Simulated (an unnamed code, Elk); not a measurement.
# Optical response of a layer of SiSe2 (model structure), part 2 of 2

A sheet has no bulk dielectric constant, so the results for SiSe2 (model structure) are given per area. The structure is a model built here, which may or may not match a known phase. The cell is first relaxed with the unnamed code.

Elk 11.2.3 (patched build); DFT, PBE, all-electron APW+lo, Dirac cores, scalar-relativistic bands, independent-particle optical response without local fields.

So far: The structure; Relaxation.

## (3) Ground state

The self-consistent density comes first; it also tells whether there is a gap, which decides the occupations and the need for a Drude term.

This step: DFT, PBE, all-electron APW+lo, Dirac cores, scalar-relativistic bands, ground state (Elk 11.2.3 (patched build)).

The cell differs from the one that the last finished run ended in (c 29.505 → 19.056 Å).

Contents of elk.in:

```
tasks
  0
  120

xctype
  20

nempty
  30

lorbcnd
  .true.

rgkmax
  7.0

swidth
  0.0018375

maxscl
  100

epsengy
  1e-05

sppath
  './'

avec
  6.632420041182 0.000000005413 0.000000000000
  -3.316210025279 5.743844241526 0.000000000000
  0.000000000000 0.000000000000 36.010107025363

atoms
  2
  'Se.in'
  2
  0.333333333333 0.666666666667 0.424672192100   0.000 0.000 0.000
  0.666666666667 0.333333333333 0.575327807900   0.000 0.000 0.000
  'Si.in'
  1
  1.000000000000 0.000000000000 0.500000000000   0.000 0.000 0.000

ngridk
  18 18 1
```

Started as:

```sh
OMP_NUM_THREADS=4 elk
```

Numbers of over 12 decimals in the logs are rounded to 6 here.

The log of the run:

```text
┌─────────────────────────┐
│ Elk code version 11.2.3 │
└─────────────────────────┘

All units are atomic (Hartree, Bohr, etc.)

┌─────────────────────────────────────────────────┐
│ Ground-state run starting from atomic densities │
└─────────────────────────────────────────────────┘

Lattice vectors :
   6.632420041      0.5413000000E-08   0.000000000
  -3.316210025       5.743844242       0.000000000
   0.000000000       0.000000000       36.01010703

Reciprocal lattice vectors :
  0.9473442974      0.5469494862      -0.000000000
 -0.8927774616E-09   1.093898971       0.000000000
   0.000000000      -0.000000000      0.1744839387

Unit cell volume      :    1371.826190
Brillouin zone volume :   0.1808175229

Muffin-tin inner radius fraction :   0.1000000000E-01

Nuclei treated as point charges

Species : 1 (Se)
 parameters loaded from : Se.in
 name : selenium
 nuclear charge    :   -34.00000000
 electronic charge :    34.00000000
 atomic mass :    143935.2749
 muffin-tin radius :    2.400000000
 number of radial points in muffin-tin :    993
 inner part over the whole radius :   0.9976188588E-02
 number on inner part of muffin-tin    :    703
 approximate nuclear radius :   0.7785908700E-04
 number of mesh points to nuclear radius :    342
 atomic positions (lattice), magnetic fields (Cartesian) :
  1 :   0.33333333 -0.33333333 -0.07532781    0.00000000  0.00000000  0.00000000
  2 :  -0.33333333  0.33333333  0.07532781    0.00000000  0.00000000  0.00000000

Species : 2 (Si)
 parameters loaded from : Si.in
 name : silicon
 nuclear charge    :   -14.00000000
 electronic charge :    14.00000000
 atomic mass :    51196.73458
 muffin-tin radius :    2.200000000
 number of radial points in muffin-tin :    793
 inner part over the whole radius :   0.9899632250E-02
 number on inner part of muffin-tin    :    553
 approximate nuclear radius :   0.5963282101E-04
 number of mesh points to nuclear radius :    246
 atomic positions (lattice), magnetic fields (Cartesian) :
  1 :   0.00000000  0.00000000  0.00000000    0.00000000  0.00000000  0.00000000

Total number of atoms per unit cell :    3
Total muffin-tin volume :    160.4139097
 ratio of muffin-tin to unit cell volume :   0.1169345730

Spin treatment :
 spin-unpolarised

Number of Bravais lattice symmetries :   24
Number of crystal symmetries         :   12
Crystal has inversion symmetry
Real symmetric eigensolver will be used

k-point grid :     18    18     1
k-point offset :    0.000000000       0.000000000       0.000000000
k-point set is reduced with full crystal symmetry group
Total number of k-points :       37

Muffin-tin radius times maximum |G+k| :    7.000000000
 using average radius
Maximum |G+k| for APW functions       :    3.000000000
Maximum (1/2)|G+k|²                   :    4.500000000
Maximum |G| for potential and density :    12.00000000
Constant for pseudocharge density :    7
 order of it for each species :   14  14
 order of it for pair densities of each species (exact exchange by exxq0 0: 14) :   10   8
Radial integration step length :    1

G-vector grid sizes :     27    27   140
Number of G-vectors :    40097

Maximum angular momentum used for
 APW functions            :    8
 outer part of muffin-tin :    6
 inner part of muffin-tin :    2

Total nuclear charge    :   -82.00000000
Total core charge       :    46.00000000
Total valence charge    :    36.00000000
Total excess charge     :    0.000000000
Total electronic charge :    82.00000000

Effective Wigner radius, rₛ :    1.586593032

Number of empty states         :     90
Total number of valence states :    109
Total number of core states    :     46

Conduction state local-orbitals added automatically
Third-order local-orbitals added for an l without core states : F
Total number of local-orbitals :    181

Exchange-correlation functional :     20     0     0
 Perdew-Burke-Ernzerhof, Phys. Rev. Lett. 77, 3865 (1996)
 gradient requirement :    1
 generalised gradient approximation (GGA)

Smearing type :    3
 Fermi-Dirac
Smearing width :   0.1837500000E-02
Effective electronic temperature (K) :    580.2366081

Mixing type :    3
 Broyden mixing, J. Phys. A: Math. Gen. 17, L317 (1984)

Kohn-Sham potential initialised from atomic data

┌──────────────────────────────┐
│ Self-consistent loop started │
└──────────────────────────────┘

┌─────────────────┐
│ Loop number : 1 │
└─────────────────┘

Energies :
 Fermi                       :    -0.138387
 sum of occupied eigenvalues :     -2998.8464969300
 electron kinetic            :      5267.4625866899
 core electron kinetic       :      4845.9708310951
 Coulomb                     :     -10221.522300225
 Coulomb potential           :     -8003.3264550803
 nuclear-nuclear             :      1237.6883760102
 electron-nuclear            :     -14918.730929730
 Hartree                     :      3459.5202534945
 Madelung                    :     -6219.8590726853
 xc potential                :     -262.98262853960
 exchange                    :     -193.09204869232
 correlation                 :     -3.908359
 electron entropic           :    -0.52388630064470E-05
 total energy                :     -5151.0601264991

Density of states at Fermi energy :   0.2242497082
 (states/Hartree/unit cell)

Estimated indirect band gap :   0.1979778636E-01
 from k-point 4 to k-point 10
Estimated direct band gap   :   0.4105407677E-01
 at k-point 10

Charges :
 core                        :    46.00000000
 valence                     :    36.00000000
 interstitial                :    4.830787366
 muffin-tins (core leakage)
  species : 1 (Se)
   atom 1                    :    32.51233824     (  0.5835608953E-04)
   atom 2                    :    32.51233824     (  0.5835608953E-04)
  species : 2 (Si)
   atom 1                    :    12.14453616     (  0.1364629024E-02)
 total in muffin-tins        :    77.16921263
 total calculated charge     :    81.99740259
 total charge                :    82.00000000
 error                       :   0.2597406697E-02

┌─────────────────┐
│ Loop number : 2 │
└─────────────────┘

Energies :
 Fermi                       :    -0.137608
 sum of occupied eigenvalues :     -2998.7819902475
 electron kinetic            :      5266.3932481054
 core electron kinetic       :      4845.3464345400
 Coulomb                     :     -10221.515751471
 Coulomb potential           :     -8003.3784786903
 nuclear-nuclear             :      1237.6883760102
 electron-nuclear            :     -14918.665555056
 Hartree                     :      3459.4614275747
 Madelung                    :     -6219.8265121259
 xc potential                :     -261.79675966259
 exchange                    :     -193.09181906834
 correlation                 :     -3.908312
 electron entropic           :    -0.52232284264500E-05
 total energy                :     -5152.1226397727

Density of states at Fermi energy :   0.2234631008
 (states/Hartree/unit cell)

Estimated indirect band gap :   0.1981650284E-01
 from k-point 4 to k-point 10
Estimated direct band gap   :   0.4108943421E-01
 at k-point 10

Charges :
 core                        :    46.00000000
 valence                     :    36.00000000
 interstitial                :    4.830698665
 muffin-tins (core leakage)
  species : 1 (Se)
   atom 1                    :    32.51298610     (  0.5835659237E-04)
   atom 2                    :    32.51298610     (  0.5835659237E-04)
  species : 2 (Si)
   atom 1                    :    12.14332913     (  0.1363887608E-02)
 total in muffin-tins        :    77.16930133
 total calculated charge     :    81.99740430
 total charge                :    82.00000000
 error                       :   0.2595696543E-02

RMS change in Kohn-Sham potential (target) :   0.3746522877     (  0.1000000000E-05)
Absolute change in total energy (target)   :    1.062513274     (  0.1000000000E-04)

[... 13 loops left out ...]

┌──────────────────┐
│ Loop number : 16 │
└──────────────────┘

Energies :
 Fermi                       :    -0.74539710215717E-01
 sum of occupied eigenvalues :     -2993.4482738477
 electron kinetic            :      5267.4328128868
 core electron kinetic       :      4845.4985266583
 Coulomb                     :     -10220.980555528
 Coulomb potential           :     -8004.7177028819
 nuclear-nuclear             :      1237.6883760102
 electron-nuclear            :     -14916.223369409
 Hartree                     :      3457.5544378701
 Madelung                    :     -6218.6217040874
 xc potential                :     -256.16338385260
 exchange                    :     -193.08384384646
 correlation                 :     -3.906112
 electron entropic           :    -0.77130262483501E-05
 total energy                :     -5150.5377057583

Density of states at Fermi energy :   0.3517463633
 (states/Hartree/unit cell)

Estimated indirect band gap :   0.1830398804E-01
 from k-point 3 to k-point 10
Estimated direct band gap   :   0.3993849047E-01
 at k-point 10

Charges :
 core                        :    46.00000000
 valence                     :    36.00000000
 interstitial                :    4.794849940
 muffin-tins (core leakage)
  species : 1 (Se)
   atom 1                    :    32.53425566     (  0.5836033040E-04)
   atom 2                    :    32.53425566     (  0.5836033040E-04)
  species : 2 (Si)
   atom 1                    :    12.13663875     (  0.1293918233E-02)
 total in muffin-tins        :    77.20515006
 total calculated charge     :    81.99750659
 total charge                :    82.00000000
 error                       :   0.2493409087E-02

RMS change in Kohn-Sham potential (target) :   0.1480910455E-07 (  0.1000000000E-05)
Absolute change in total energy (target)   :   0.3545616892E-05 (  0.1000000000E-04)

Convergence targets achieved

┌──────────────────┐
│ Loop number : 17 │
└──────────────────┘

Energies :
 Fermi                       :    -0.74539716105286E-01
 sum of occupied eigenvalues :     -2993.4482742787
 electron kinetic            :      5267.4328123459
 core electron kinetic       :      4845.4985263677
 Coulomb                     :     -10220.980555304
 Coulomb potential           :     -8004.7177024269
 nuclear-nuclear             :      1237.6883760102
 electron-nuclear            :     -14916.223369411
 Hartree                     :      3457.5544380968
 Madelung                    :     -6218.6217040902
 xc potential                :     -256.16338419760
 exchange                    :     -193.08384384290
 correlation                 :     -3.906112
 electron entropic           :    -0.77130255972093E-05
 total energy                :     -5150.5377060711

Density of states at Fermi energy :   0.3517463281
 (states/Hartree/unit cell)

Estimated indirect band gap :   0.1830398845E-01
 from k-point 3 to k-point 10
Estimated direct band gap   :   0.3993849055E-01
 at k-point 10

Charges :
 core                        :    46.00000000
 valence                     :    36.00000000
 interstitial                :    4.794849923
 muffin-tins (core leakage)
  species : 1 (Se)
   atom 1                    :    32.53425566     (  0.5836032998E-04)
   atom 2                    :    32.53425566     (  0.5836032998E-04)
  species : 2 (Si)
   atom 1                    :    12.13663875     (  0.1293918228E-02)
 total in muffin-tins        :    77.20515008
 total calculated charge     :    81.99750659
 total charge                :    82.00000000
 error                       :   0.2493409081E-02

┌──────────────────────────────┐
│ Self-consistent loop stopped │
└──────────────────────────────┘

Warning : core states of species 2 leak from the muffin-tin :   0.1293918228E-02

Warning : the occupied levels lie far from the species files' linearisation energy :   0.3519959979

Wrote STATE.OUT
```

Numbers from this step:

```
total energy           : -5151 Ha
Fermi energy           : -2.028 eV
DOS at the Fermi level : 0.01293 states/eV/cell
gap on the k-mesh      : 0.4981 eV
direct gap on the mesh : 1.087 eV
```

There is a gap, 0.50 eV on this mesh (points off the mesh can give less), so no carriers' term is needed.

## (4) Independent particles

The spectrum is a sum over vertical transitions between filled and empty bands at the fixed density, so many empty bands are needed.

This step: DFT, PBE, all-electron APW+lo, Dirac cores, scalar-relativistic bands, independent-particle optical response without local fields (Elk 11.2.3 (patched build)).

Edit elk.in of step 3 so:

```diff
@@ -1,4 +1,7 @@
 tasks
-  0
-  120
+  121
+
+optcomp
+  1 1
+  3 3
 
@@ -17,9 +20,7 @@
 swidth
-  0.0018375
+  0.0073499
 
-maxscl
-  100
-
-epsengy
-  1e-05
+wplot
+  400 100 0
+  0.0 0.55124
```

Started as:

```sh
OMP_NUM_THREADS=4 elk
```

The log of the run:

```text
┌─────────────────────────────────┐
│ Elk code version 11.2.3 started │
└─────────────────────────────────┘

Info(readinput): the functional depends on the density's gradient
 muffin-tin radial points multiplied by    2.00000
 (not where nrmtscf is given)

┌────────────────────┐
│ Current task : 121 │
└────────────────────┘

Info(findsymcrys): atomic basis shift (lattice) :
   0.000000000       0.000000000      0.5000000000
See GEOMETRY.OUT for new atomic positions

Info(dielectric):
 dielectric tensor written to EPSILON_ij.OUT
 optical conductivity written to SIGMA_ij.OUT
 for components
  i = 1, j = 1
  i = 3, j = 3

┌──────────────────┐
│ Elk code stopped │
└──────────────────┘
```

Numbers from this step:

```
static polarisability along x : 5.181 Å
```

Sum at mesh points, not converged in k; values under the direct gap are tails of Lorentzian lines. Absorbance of the free sheet, E ∥ x against photon energy; read off at these points:

| photon energy (eV) | absorbance of the free sheet, E ∥ x (%) |
| --- | --- |
| 0.00 | 0 |
| 0.50 | 0.0285 |
| 1.00 | 0.188 |
| 1.50 | 0.818 |
| 2.00 | 1.71 |
| 2.50 | 2.98 |
| 3.00 | 6.02 |
| 3.50 | 12.2 |
| 4.00 | 18.4 |
| 4.50 | 16.9 |
| 5.00 | 20.4 |
| 5.18 | 21.0 |
| 5.50 | 17.0 |
| 5.92 | 18.6 |
| 6.00 | 18.2 |
| 6.50 | 16.0 |
| 7.00 | 11.8 |
| 7.50 | 11.3 |
| 8.00 | 11.1 |
| 8.50 | 9.79 |
| 9.00 | 8.52 |
| 9.50 | 7.11 |
| 10.00 | 5.61 |
| 10.50 | 4.66 |
| 11.00 | 4.94 |
| 11.50 | 4.61 |
| 12.00 | 4.97 |
| 12.50 | 4.32 |
| 13.00 | 4.26 |
| 13.50 | 3.64 |
| 14.00 | 3.92 |
| 14.50 | 3.34 |

Sum at mesh points, not converged in k; values under the direct gap are tails of Lorentzian lines. Table of Im polarisability per area, E ∥ x by photon energy; read off at these points:

| photon energy (eV) | Im polarisability per area, E ∥ x (Å) |
| --- | --- |
| 0.00 | 0 |
| 0.50 | 0.0895 |
| 1.00 | 0.296 |
| 1.50 | 0.864 |
| 2.00 | 1.36 |
| 2.50 | 1.94 |
| 3.00 | 3.37 |
| 3.50 | 6.31 |
| 3.94 | 9.07 |
| 4.00 | 8.99 |
| 4.50 | 7.18 |
| 4.91 | 8.28 |
| 5.00 | 8.20 |
| 5.50 | 5.91 |
| 6.00 | 5.92 |
| 6.50 | 4.66 |
| 7.00 | 3.04 |
| 7.50 | 2.69 |
| 8.00 | 2.47 |
| 8.50 | 2.02 |
| 9.00 | 1.63 |
| 9.50 | 1.27 |
| 10.00 | 0.936 |
| 10.50 | 0.734 |
| 11.00 | 0.743 |
| 11.50 | 0.661 |
| 12.00 | 0.686 |
| 12.50 | 0.568 |
| 13.00 | 0.538 |
| 13.50 | 0.441 |
| 14.00 | 0.458 |
| 14.50 | 0.375 |

The absorbance of the free sheet, E ∥ x has its highest peak at 5.17 eV. 

## (5) Results

- static polarisability along x: 5.18 Å

What this shows: At this level (PBE, independent particles) the SiSe2 sheet has a static in-plane polarisability of 5.18 Å and absorbs 2.4 % of green light at normal incidence. On the mesh the gap is 0.50 eV and the least direct gap 1.09 eV, so on this mesh the band edges lie at different points. Excitons and phonon-assisted transitions are missing, and so are local fields; PBE gaps are as a rule too small, which pulls the onset down and the polarisability up. In the base run the cell is 19.1 Å high, and the in-plane polarisability is (ε − 1) times that height over 4π; a run in another cell uses its own height. The sum runs over mesh points 0.11 Å⁻¹ apart with no interpolation, so peaks are partly noise of the mesh; over so small a direct gap single mesh points weigh heavily, so ε∞, n and their changes from run to run can be far off. Besides steps told in other documents, this task had 3 steps that ran out of time; those not told in a step above aren't shown.

[Machine, clock and banner lines and Python warnings are left out of the logs.]

[Logs are printed without paths, hosts, clocks, repeated set-up lines and the standing remarks that a program may print on its own settings, such as how far it seeks lower states.]

[Hosts, paths, dates, database ids (printed as entryN), source tags and the programs' standing remarks are cut or masked in the printed files.]
